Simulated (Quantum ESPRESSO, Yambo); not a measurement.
# TiS3 (P2_1/m): G0W0 in Yambo against the screening cutoff

How does the gap of TiS3 (P2_1/m) converge in the screening cutoff?

Main program and level: Yambo 5.3.0; LDA and many-body steps on it, plane waves.

The database entry behind the starting cell differs from later determinations by our own check (axes up to 0.6 % short), so it need not match the best structure at ambient conditions.

## Step 1: Starting point

The structure is monoclinic, space group P2_1/m (No. 11). The conventional cell has a = 4.948 Å, b = 3.379 Å, c = 8.748 Å, α = 90.00°, β = 97.62°, γ = 90.00°. Nearest to Ti lie 8 S at 2.44 to 2.63 Å. Nearest to S lie 1 S at 2.04 Å and 2 Ti at 2.45 Å. S has 4 Ti at 2.44 to 2.63 Å nearest. Nearest to S lie 1 S at 2.04 Å and 2 Ti at 2.46 Å. Farther neighbours and most contacts between anions are not listed.

Structure file:

```xyz
8
Lattice="4.9476 0.0000 0.0000 0.0000 3.3787 0.0000 -1.1595 0.0000 8.6707" Properties=species:S:1:pos:R:3 pbc="T T T"
Ti    1.2349    0.8447    1.3138
Ti    2.5532    2.5340    7.3569
S     1.5293    0.8447    5.8999
S     2.2587    2.5340    2.7708
S     3.7113    0.8447    0.4425
S     0.0768    2.5340    8.2283
S     3.5704    0.8447    5.8889
S     0.2177    2.5340    2.7818
```

Geometry: measured (diffraction); atoms relaxed with LDA. The runs that relaxed it are not among those shown.

## Step 2: 1 Ha

This step: Yambo 5.3.0; G0W0 on LDA, plane waves, norm-conserving pseudopotentials.

G0W0 replaces the xc potential by the self-energy, built once from these orbitals. Only a window of levels is corrected, while the sums run over the empty bands that the input names.

Input file gw7.in:

```
HF_and_locXC
gw0
dyson
ppa
em1d
rim_cut
RandQpts= 1000000
RandGvec= 1 RL
EXXRLvcs= 76 Ry
VXCRLvcs= 304 Ry
Chimod= "HARTREE"
% BndsRnXp
 1 | 101 |
%
NGsBlkXp= 2 Ry
% LongDrXp
 1 | 1 | 1 |
%
% GbndRnge
 1 | 101 |
%
DysSolver= "n"
ExtendOut
PPAPntXp= 27.21138 eV
% QPkrange
 1 | 1 | 29 | 32 |
 2 | 2 | 29 | 32 |
%
```

Command:

```
> OMP_NUM_THREADS=2 mpirun -n 2 yambo -F gw7.in -J gw7 -C gw7 > gw7.log
```

Output:

```text
 Yambo, version 5.3.0

 [02] CORE Variables Setup
 =========================

  [... cell, symmetries and grids as in the set-up ...]

  [02.05] Energies & Occupations
  ==============================

  [X] === General ===
  [X] Electronic Temperature                        :  0.000000  0.000000 [eV K]
  [X] Bosonic    Temperature                        :  0.000000  0.000000 [eV K]
  [X] Finite Temperature mode                       : no
  [X] El. density                                   :  0.41395E+24 [cm-3]
  [X] Fermi Level                                   :  8.044167 [eV]

  [X] === Gaps and Widths ===
  [X] Conduction Band Min                           :  0.136496 [eV]
  [X] Valence Band Max                              :  0.000000 [eV]
  [X] Filled Bands                                  :  30
  [X] Empty Bands                                   :   31  311
  [X] Direct Gap                                    :  0.155622 [eV]
  [X] Direct Gap localized at k                     :  2
  [X] Indirect Gap                                  :  0.136496 [eV]
  [X] Indirect Gap between kpts                     :  1  2
  [X] Last valence band width                       :  1.546075 [eV]
  [X] 1st conduction band width                     :  1.716088 [eV]

 [03] Transferred momenta grid and indexing
 ==========================================

 IBZ Q-points                                      :  20
 BZ  Q-points                                      :   32

 K/Q-points units:
 rlu = crystal or reduced units; cc = cartesian coordinates; iku = interal k-units

 Q [ 1]         [rlu]:  0.000000  0.000000  0.000000
 Q [ 2]         [rlu]: -0.53208E-18   0.0000     -0.50000
 Q [ 3]         [rlu]:  0.000000  0.250000  0.000000
 Q [ 4]         [rlu]: -0.53208E-18  0.25000     -0.50000
 Q [ 5]         [rlu]:  0.000000 -0.500000  0.000000
 Q [ 6]         [rlu]: -0.53208E-18 -0.50000     -0.50000
 Q [ 7]         [rlu]:  0.25000       0.0000      0.24039E-16
 Q [ 8]         [rlu]:  0.250000  0.000000 -0.500000
 Q [ 9]         [rlu]:  0.25000      0.25000      0.24039E-16
 Q [10]         [rlu]:  0.250000  0.250000 -0.500000
     [... 8 further rows ...]
 Q [19]         [rlu]: -0.25000      0.25000     -0.24039E-16
 Q [20]         [rlu]: -0.250000  0.250000  0.500000

 [04] Coloumb potential Random Integration (RIM)
 ===============================================

  [04.01] RIM initialization
  ==========================

  * Diagonal components only detected *

  8 x (sBL volume)        :  0.063399 [a.u.]
  sBZ random points       :  1000000
  Points outside the sBZ  :   7987807
  RL volume               :  0.253597 [a.u.]
  Integrated volume       :  0.253984 [a.u.]

  [04.02] RIM integrals
  =====================

  Gamma point sphere radius             :  0.072329 [a.u.]
  Points outside the sphere             :   800069
  [Int_sBZ(q=0) 1/q^2]*(Vol_sBZ)^(-1/3) =:  7.590463
                                 should be <:  7.795600

  Summary of Coulomb integrals for non-metallic bands |Q|[au] RIM/Bare

  Q [1] 0.100000E-4 0.973686 * Q [7] 0.169502 0.936529
  Q [2] 0.191733 1.011684 * Q [8] 0.238489 1.027696
  Q [3] 0.246021 1.157332 * Q [9] 0.298759 1.077001
  Q [19] 0.298759 1.077555 * Q [4] 0.311910 1.079763
  Q [13] 0.339005 0.990040 * Q [20] 0.342641 1.058834
  Q [10] 0.342641 1.058724 * Q [14] 0.366680 1.003055
  Q [15] 0.418868 1.017695 * Q [16] 0.441566 1.019689
  Q [5] 0.492041 1.041796 * Q [11] 0.520419 1.033327
  Q [6] 0.528078 1.033269 * Q [12] 0.546792 1.029419
  Q [17] 0.597519 1.019805 * Q [18] 0.613644 1.018890

 [WARNING] [Xp] User bands 1-101 break level degeneracy

 [05] Dipoles
 ============

  [05.01] Setup: observables and procedures
  =========================================

  [WARNING] [x,Vnl] slows the Dipoles computation. To neglect it rename the ns.kb_pp file

 [06] Dynamic Dielectric Matrix (PPA)
 ====================================

 [WR./gw7//ndb.pp]---------------------------------------------------------------
  Brillouin Zone Q/K grids (IBZ/BZ)                :   20   32   20   32
  RL vectors                                       :  13495 [WF]
  Coulomb cutoff potential                         : none
  Electronic Temperature                           :  0.000000 [K]
  Bosonic    Temperature                           :  0.000000 [K]
  PPA    diel. fun.  energies                      : Slater exchange(X)+Perdew & Wang(C)
  wavefunctions                                    : Slater exchange(X)+Perdew & Wang(C)
  Global Gauge                                     : length
  X matrix size                                    :   53
  X band range                                     :    1  101
  X e/h energy range                               : -1.000000 -1.000000 [eV]
  X Time ordering                                  : R
  X Hxc Kernel                                     : HARTREE
  X Drude frequency                                :  0.000000  0.000000
  X poles                                          :  100.0000 [o/o]
  RL vectors in the sum                            :  13495
  [r,Vnl] included                                 : yes
  Field direction                                  :  0.577350E-5  0.577350E-5  0.577350E-5
  BZ energy Double Grid                            : no
  BZ energy DbGd points                            : 0
  BZ Q point size factor                           : -1.000000
  X Optical Averaged directions                    : none

 [07] Local Exchange-Correlation + Non-Local Fock
 ================================================

 [VXC] Plane waves :   87559
 [EXS] Plane waves :  10911

 QP @ state[ 1 ] K range:  1  2
 QP @ state[ 1 ] b range:   29   32

 [xc] Functional : Slater exchange(X)+Perdew & Wang(C)
 [xc] LIBXC used to calculate xc functional
  PP Number of Atomic Species                      :  2
  NLCC RL compoments                               :   87559
  PP Number of Atomic Species                      :  2
  NLCC RL compoments                               :   87559

 [xc] E_xc :  -27.79132 [Ha]
      E_xc :  -55.58265 [Ry]

  Local XC kind (lXC) : Slater exchange(X)+Perdew & Wang(C)
  Non-Local XC kind (nlXC) : Hartree-Fock

  Corrections @ K [1] :  [eV]
 <29|nlXC|29> = -16.58130 -0.15558E-16 <29|lXC|29> = -14.62496 -0.18882E-15
 <30|nlXC|30> = -16.29041 -0.37487E-17 <30|lXC|30> = -15.35650 -0.94408E-16
 <31|nlXC|31> = -10.24744 -0.70858E-18 <31|lXC|31> = -16.41888  0.37763E-15
 <32|nlXC|32> = -10.75470  0.12902E-19 <32|lXC|32> = -17.62880  0.37763E-15

  Corrections @ K [2] :  [eV]
 <29|nlXC|29> = -16.57546  0.80933E-18 <29|lXC|29> = -14.67773  0.000000
 <30|nlXC|30> = -16.18863 -0.10192E-16 <30|lXC|30> = -15.28463  0.18882E-15
 <31|nlXC|31> = -10.28166  0.20455E-17 <31|lXC|31> = -16.54720  0.37763E-15
 <32|nlXC|32> = -10.80219 -0.26331E-18 <32|lXC|32> = -17.62181 -0.37763E-15

 [08] Dyson equation: Newton solver
 ==================================

  [08.01] G0W0 (W PPA)
  ====================

  [  GW  ] Bands range     :    1  101
  [GW/PPA] G damping       :  0.100000 [eV]

  QP @ state[ 1 ] K range:  1  2
  QP @ state[ 1 ] b range:   29   32

   Sc/G bands                                       :    1  101
   Sc/G damping                                     :  0.100000 ev
   Sc bands terminator                              : no
   Sx RL components                                 :  10911

   QP @ state[ 1 ] K range                          :  1  2
   QP @ state[ 1 ] b range                          :   29   32
   GF energies kind                                 : Slater exchange(X)+Perdew & Wang(C)
   GF WF`s kind                                     : Slater exchange(X)+Perdew & Wang(C)
   Xs energies kind                                 : Slater exchange(X)+Perdew & Wang(C)
   Xs WF`s kind                                     : Slater exchange(X)+Perdew & Wang(C)

 [11] Game Over & Game summary
```

The job ended after 2.4 min (2 MPI ranks of Arm Neoverse V2, shared host; peak memory 2.6 GiB).

Numbers from this step:

- G0W0 gap on the points computed: 1.043 eV
- starting gap on the mesh: 0.1365 eV
- k of the valence top: 0, 0, 0
- k of the conduction bottom: 0, 0, -0.5
- least direct G0W0 gap on the computed points: 1.063 eV
- Z at the valence top: 0.7880
- Z at the conduction bottom: 0.7771

The gap on the mesh goes from 0.14 eV to 1.04 eV, a correction of +0.91 eV.

## Step 3: 1.75 Ha

gw8.in, as its differences from gw7.in of step 2:

```diff
@@ -14,3 +14,3 @@
 %
-NGsBlkXp= 2 Ry
+NGsBlkXp= 3.5 Ry
 % LongDrXp
```

Command:

```
> OMP_NUM_THREADS=2 mpirun -n 2 yambo -F gw8.in -J gw8 -C gw8 > gw8.log
```

Output:

```text
 Yambo, version 5.3.0

 [02] CORE Variables Setup
 =========================

  [... cell, symmetries and grids as in the set-up ...]

  [02.05] Energies & Occupations
  ==============================

  [X] === General ===
  [X] Electronic Temperature                        :  0.000000  0.000000 [eV K]
  [X] Bosonic    Temperature                        :  0.000000  0.000000 [eV K]
  [X] Finite Temperature mode                       : no
  [X] El. density                                   :  0.41395E+24 [cm-3]
  [X] Fermi Level                                   :  8.044167 [eV]

  [X] === Gaps and Widths ===
  [X] Conduction Band Min                           :  0.136496 [eV]
  [X] Valence Band Max                              :  0.000000 [eV]
  [X] Filled Bands                                  :  30
  [X] Empty Bands                                   :   31  311
  [X] Direct Gap                                    :  0.155622 [eV]
  [X] Direct Gap localized at k                     :  2
  [X] Indirect Gap                                  :  0.136496 [eV]
  [X] Indirect Gap between kpts                     :  1  2
  [X] Last valence band width                       :  1.546075 [eV]
  [X] 1st conduction band width                     :  1.716088 [eV]

 [03] Transferred momenta grid and indexing
 ==========================================

 IBZ Q-points                                      :  20
 BZ  Q-points                                      :   32

 K/Q-points units:
 rlu = crystal or reduced units; cc = cartesian coordinates; iku = interal k-units

 Q [ 1]         [rlu]:  0.000000  0.000000  0.000000
 Q [ 2]         [rlu]: -0.53208E-18   0.0000     -0.50000
 Q [ 3]         [rlu]:  0.000000  0.250000  0.000000
[...]
[VXC] Plane waves :   87559
 [EXS] Plane waves :  10911

 QP @ state[ 1 ] K range:  1  2
 QP @ state[ 1 ] b range:   29   32

 [xc] Functional : Slater exchange(X)+Perdew & Wang(C)
 [xc] LIBXC used to calculate xc functional
  PP Number of Atomic Species                      :  2
  NLCC RL compoments                               :   87559
  PP Number of Atomic Species                      :  2
  NLCC RL compoments                               :   87559

 [xc] E_xc :  -27.79132 [Ha]
      E_xc :  -55.58265 [Ry]

  Local XC kind (lXC) : Slater exchange(X)+Perdew & Wang(C)
  Non-Local XC kind (nlXC) : Hartree-Fock

  Corrections @ K [1] :  [eV]
 <29|nlXC|29> = -16.58130 -0.15558E-16 <29|lXC|29> = -14.62496 -0.18882E-15
 <30|nlXC|30> = -16.29041 -0.37487E-17 <30|lXC|30> = -15.35650 -0.94408E-16
 <31|nlXC|31> = -10.24744 -0.70858E-18 <31|lXC|31> = -16.41888  0.37763E-15
[...]
Corrections @ K [2] :  [eV]
[...]
<31|nlXC|31> = -10.28166  0.20455E-17 <31|lXC|31> = -16.54720  0.37763E-15
 <32|nlXC|32> = -10.80219 -0.26331E-18 <32|lXC|32> = -17.62181 -0.37763E-15

 [08] Dyson equation: Newton solver
 ==================================

  [08.01] G0W0 (W PPA)
  ====================

  [  GW  ] Bands range     :    1  101
  [GW/PPA] G damping       :  0.100000 [eV]

  QP @ state[ 1 ] K range:  1  2
  QP @ state[ 1 ] b range:   29   32

   Sc/G bands                                       :    1  101
   Sc/G damping                                     :  0.100000 ev
   Sc bands terminator                              : no
   Sx RL components                                 :  10911

   QP @ state[ 1 ] K range                          :  1  2
   QP @ state[ 1 ] b range                          :   29   32
   GF energies kind                                 : Slater exchange(X)+Perdew & Wang(C)
   GF WF`s kind                                     : Slater exchange(X)+Perdew & Wang(C)
   Xs energies kind                                 : Slater exchange(X)+Perdew & Wang(C)
   Xs WF`s kind                                     : Slater exchange(X)+Perdew & Wang(C)

 [11] Game Over & Game summary
```

Run time: 2.6 min. Hardware: 2 MPI ranks; peak memory 2.6 GiB; 9.7 min of CPU time.

Numbers from this step:

```
G0W0 gap on the points computed              : 0.9661 eV
starting gap on the mesh                     : 0.1365 eV
k of the valence top                         : 0, 0, 0
k of the conduction bottom                   : 0, 0, -0.5
least direct G0W0 gap on the computed points : 0.9858 eV
Z at the valence top                         : 0.7771
Z at the conduction bottom                   : 0.7677
```

Against the run before, the gap moves by −0.077 eV.

## Step 4: 3.5 Ha

gw9.in, as its differences from gw8.in of step 3:

```diff
@@ -14,3 +14,3 @@
 %
-NGsBlkXp= 3.5 Ry
+NGsBlkXp= 7 Ry
 % LongDrXp
```

Command:

```
> OMP_NUM_THREADS=2 mpirun -n 2 yambo -F gw9.in -J gw9 -C gw9 > gw9.log
```

Output:

```text
 Yambo, version 5.3.0

 [02] CORE Variables Setup
 =========================

  [... cell, symmetries and grids as in the set-up ...]

  [02.05] Energies & Occupations
  ==============================

  [X] === General ===
  [X] Electronic Temperature                        :  0.000000  0.000000 [eV K]
  [X] Bosonic    Temperature                        :  0.000000  0.000000 [eV K]
  [X] Finite Temperature mode                       : no
  [X] El. density                                   :  0.41395E+24 [cm-3]
[...]
Sc/G damping                                     :  0.100000 ev
   Sc bands terminator                              : no
   Sx RL components                                 :  10911

   QP @ state[ 1 ] K range                          :  1  2
   QP @ state[ 1 ] b range                          :   29   32
   GF energies kind                                 : Slater exchange(X)+Perdew & Wang(C)
   GF WF`s kind                                     : Slater exchange(X)+Perdew & Wang(C)
   Xs energies kind                                 : Slater exchange(X)+Perdew & Wang(C)
   Xs WF`s kind                                     : Slater exchange(X)+Perdew & Wang(C)

 [11] Game Over & Game summary
```

Wall time 4.2 min (2 MPI ranks); peak memory 2.6 GiB.

This step gave:

```yaml
g0w0_gap_on_the_points_computed: 1.028 eV
starting_gap_on_the_mesh: 0.1365 eV
k_of_the_valence_top: 0, 0, 0
k_of_the_conduction_bottom: 0, 0, -0.5
least_direct_g0w0_gap_on_the_computed_points: 1.045 eV
```

Against the run before, the gap moves by +0.062 eV.

## Step 5: 4.5 Ha

gw10.in, as its differences from gw9.in of step 4:

```diff
@@ -14,3 +14,3 @@
 %
-NGsBlkXp= 7 Ry
+NGsBlkXp= 9 Ry
 % LongDrXp
```

Command:

```
> OMP_NUM_THREADS=2 mpirun -n 2 yambo -F gw10.in -J gw10 -C gw10 > gw10.log
```

Output:

```text
 Yambo, version 5.3.0

 [02] CORE Variables Setup
 =========================

  [... cell, symmetries and grids as in the set-up ...]

  [02.05] Energies & Occupations
  ==============================

  [X] === General ===
  [X] Electronic Temperature                        :  0.000000  0.000000 [eV K]
  [X] Bosonic    Temperature                        :  0.000000  0.000000 [eV K]
  [X] Finite Temperature mode                       : no
  [X] El. density                                   :  0.41395E+24 [cm-3]
[...]
Sc/G damping                                     :  0.100000 ev
   Sc bands terminator                              : no
   Sx RL components                                 :  10911

   QP @ state[ 1 ] K range                          :  1  2
   QP @ state[ 1 ] b range                          :   29   32
   GF energies kind                                 : Slater exchange(X)+Perdew & Wang(C)
   GF WF`s kind                                     : Slater exchange(X)+Perdew & Wang(C)
   Xs energies kind                                 : Slater exchange(X)+Perdew & Wang(C)
   Xs WF`s kind                                     : Slater exchange(X)+Perdew & Wang(C)

 [11] Game Over & Game summary
```

Run time: 6.3 min. Hardware: 2 MPI ranks; peak memory 2.6 GiB.

This step gave:

```yaml
g0w0_gap_on_the_points_computed: 1.038 eV
starting_gap_on_the_mesh: 0.1365 eV
k_of_the_valence_top: 0, 0, 0
k_of_the_conduction_bottom: 0, 0, -0.5
least_direct_g0w0_gap_on_the_computed_points: 1.054 eV
```

Against the run before, the gap moves by +0.010 eV.

## Step 6: 5.5 Ha

gw11.in, as its differences from gw10.in of step 5:

```diff
@@ -14,3 +14,3 @@
 %
-NGsBlkXp= 9 Ry
+NGsBlkXp= 11 Ry
 % LongDrXp
```

Command:

```
> OMP_NUM_THREADS=2 mpirun -n 2 yambo -F gw11.in -J gw11 -C gw11 > gw11.log
```

Output:

```text
 Yambo, version 5.3.0

 [02] CORE Variables Setup
 =========================

  [... cell, symmetries and grids as in the set-up ...]

  [02.05] Energies & Occupations
  ==============================

  [X] === General ===
  [X] Electronic Temperature                        :  0.000000  0.000000 [eV K]
  [X] Bosonic    Temperature                        :  0.000000  0.000000 [eV K]
  [X] Finite Temperature mode                       : no
  [X] El. density                                   :  0.41395E+24 [cm-3]
[...]
Sc/G damping                                     :  0.100000 ev
   Sc bands terminator                              : no
   Sx RL components                                 :  10911

   QP @ state[ 1 ] K range                          :  1  2
   QP @ state[ 1 ] b range                          :   29   32
   GF energies kind                                 : Slater exchange(X)+Perdew & Wang(C)
   GF WF`s kind                                     : Slater exchange(X)+Perdew & Wang(C)
   Xs energies kind                                 : Slater exchange(X)+Perdew & Wang(C)
   Xs WF`s kind                                     : Slater exchange(X)+Perdew & Wang(C)

 [11] Game Over & Game summary
```

Wall time 9.8 min (2 MPI ranks); peak memory 2.6 GiB; 37 min of CPU time.

Numbers from this step:

```yaml
g0w0_gap_on_the_points_computed: 1.063 eV
starting_gap_on_the_mesh: 0.1365 eV
k_of_the_valence_top: 0, 0, 0
k_of_the_conduction_bottom: 0, 0, -0.5
least_direct_g0w0_gap_on_the_computed_points: 1.079 eV
```

Against the run before, the gap moves by +0.025 eV.

## Step 7: The runs together

Times are wall times on 2 MPI ranks of Arm Neoverse V2, shared host, good to a factor of about two.

| run | mesh | bands | screening cutoff (eV) | DFT gap (eV) | gap on the mesh (eV) | direct (eV) | time |
| --- | --- | --- | --- | --- | --- | --- | --- |
| 1 Ha | 4×4×2 | 101 | 27.2 | 0.136 | 1.043 | 1.063 | 2.4 min |
| 1.75 Ha | 4×4×2 | 101 | 47.6 | 0.136 | 0.966 | 0.986 | 2.6 min |
| 3.5 Ha | 4×4×2 | 101 | 95.2 | 0.136 | 1.028 | 1.045 | 4.2 min |
| 4.5 Ha | 4×4×2 | 101 | 122.5 | 0.136 | 1.038 | 1.054 | 6.3 min |
| 5.5 Ha | 4×4×2 | 101 | 149.7 | 0.136 | 1.063 | 1.079 | 9.8 min |

## Step 8: Results

```json
{
 "1 Ha": "1.043 eV",
 "1.75 Ha": "0.966 eV",
 "3.5 Ha": "1.028 eV",
 "4.5 Ha": "1.038 eV",
 "5.5 Ha": "1.063 eV",
 "known limits": "not at the basis limit; coarse k mesh"
}
```

In words: The setting moved: screening cutoff. From 1 Ha to 5.5 Ha the gap moves by +0.02 eV, for 4.1 times the time, not steadily: it passes through 0.97 eV. The last step still moves it by +0.025 eV. Bands and screening cutoff are coupled, so a series along one setting does not show full convergence. Bands and cutoff are finite, so the gap is not at the basis limit. The miss can reach some tenths of an eV and take either sign; the mesh is an error of its own. In the G0W0 runs levels were corrected at 2 k points alone, so a gap called «on the mesh» is the least over those, and an edge elsewhere would be missed. The 4×4×2 mesh is coarse for this cell, which bears on the long-range parts of exchange and screening.

[Paths, hosts, dates, memory and timing lines, banners, echoed tables and standing remarks are left out of the program output.]

[Logs are printed without paths, hosts, clocks, repeated set-up lines and the standing remarks that a program may print on its own settings, such as how far it seeks lower states.]

[Runs of the session that timed out or met a known fault of the program may be left out.]

[Hosts, paths, dates, database ids (printed as entryN), source tags and the programs' standing remarks are cut or masked in the printed files.]

[This study's Quantum ESPRESSO runs used version 7.5.]
